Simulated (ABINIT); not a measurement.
Related calculations, starting from NaCl (Fm-3m).

The database entry behind the starting cell differs from later determinations by our own check (an axis about 0.4 % short against later determinations), so it need not match the best structure at ambient conditions.

```xyz
2
Lattice="0.0000 2.8100 2.8100 2.8100 0.0000 2.8100 2.8100 2.8100 0.0000" Properties=species:S:1:pos:R:3 pbc="T T T"
Na    0.0000    0.0000    0.0000
Cl    2.8100    2.8100    2.8100
```

The cell and positions come from the Crystallography Open Database and are kept as given unless a step says otherwise.

Binding of the lowest exciton below the direct gap on several meshes. The term is the screened Coulomb energy of one cell of the mesh. Program: ABINIT 10.8.3.

| run | mesh cell's Coulomb term (eV) | binding (eV) |
| --- | --- | --- |
| 12×12×12 | 0.3821 | 0.696 |
| 10×10×10 | 0.4585 | 0.708 |
| 6×6×6 | 0.7642 | 0.878 |
| 4×4×4 | 1.146 | 1.189 |

**Question.** Fit the values against the mesh cell's Coulomb term by a straight line and predict the withheld run, 8×8×8 (mesh cell's Coulomb term = 0.5731). How good is the prediction?

Least squares: the means are x = 0.6878 and y = 0.868 eV; Σ(x − x̄)(y − ȳ) = 0.2374 and Σ(x − x̄)² = 0.3621, so the slope is 0.6557.

binding: 0.417 +0.6557 x eV, with an r.m.s. residual of 0.027 eV. It predicts 0.793 eV; the run gave 0.751 eV, a miss of −0.042 eV, 9 % of the range of the series. The form holds roughly.

With all rows in place the slope between neighbours lies between +0.1634 and +0.8142, so the series is no line and its intercept is not to be trusted; the two rows nearest to it give 0.633 eV.

Limits: not at the basis limit; coarse k mesh.

Measured cost of this study's runs, whether or not they are used above (ABINIT, PBE, NaCl, 2 atoms, cutoff 38 Ha), all on 4 MPI ranks of Arm Neoverse V1, shared host:

| run | k-mesh | bands | empty bands | screening cutoff | wall time |
| --- | --- | --- | --- | --- | --- |
| SCF | 6×6×6 | – | – | – | 9.2 s |
| states at fixed density | 4×4×4 | 116 | – | – | 76 s |
| BSE | 4×4×4 | 9 | 1 | 3 Ha | 3.5 s |
| states at fixed density | 6×6×6 | 20 | – | – | 7 s |
| BSE | 6×6×6 | 9 | 1 | 3 Ha | 17 s |
| states at fixed density | 8×8×8 | 20 | – | – | 12 s |
| BSE | 8×8×8 | 9 | 1 | 3 Ha | 88 s |
| states at fixed density | 10×10×10 | 20 | – | – | 17 s |
| BSE | 10×10×10 | 9 | 1 | 3 Ha | 6.3 min |
| states at fixed density | 12×12×12 | 20 | – | – | 23 s |
| BSE | 12×12×12 | 9 | 1 | 3 Ha | 23 min |

Each time is that of one step. Some steps read the files of earlier runs, which need not all be listed here.

[Paths, hosts, dates, memory and timing lines, banners, echoed tables and standing remarks are left out of the program output.]

[Logs are printed without paths, hosts, clocks, repeated set-up lines and the standing remarks that a program may print on its own settings, such as how far it seeks lower states.]

[Runs of the session that timed out or met a known fault of the program may be left out.]

[Hosts, paths, dates, database ids (printed as entryN), source tags and the programs' standing remarks are cut or masked in the printed files.]

[G0W0 gaps are taken among the corrected bands and points alone; a level outside them can change the order at an edge.]

[Where the unnamed code stands beside ABINIT at settings called matched, ABINIT's density can come from a denser mesh and the files from another edition; pairs whose starting gaps differed by over 0.03 eV were left out, so agreement reads better than it is.]
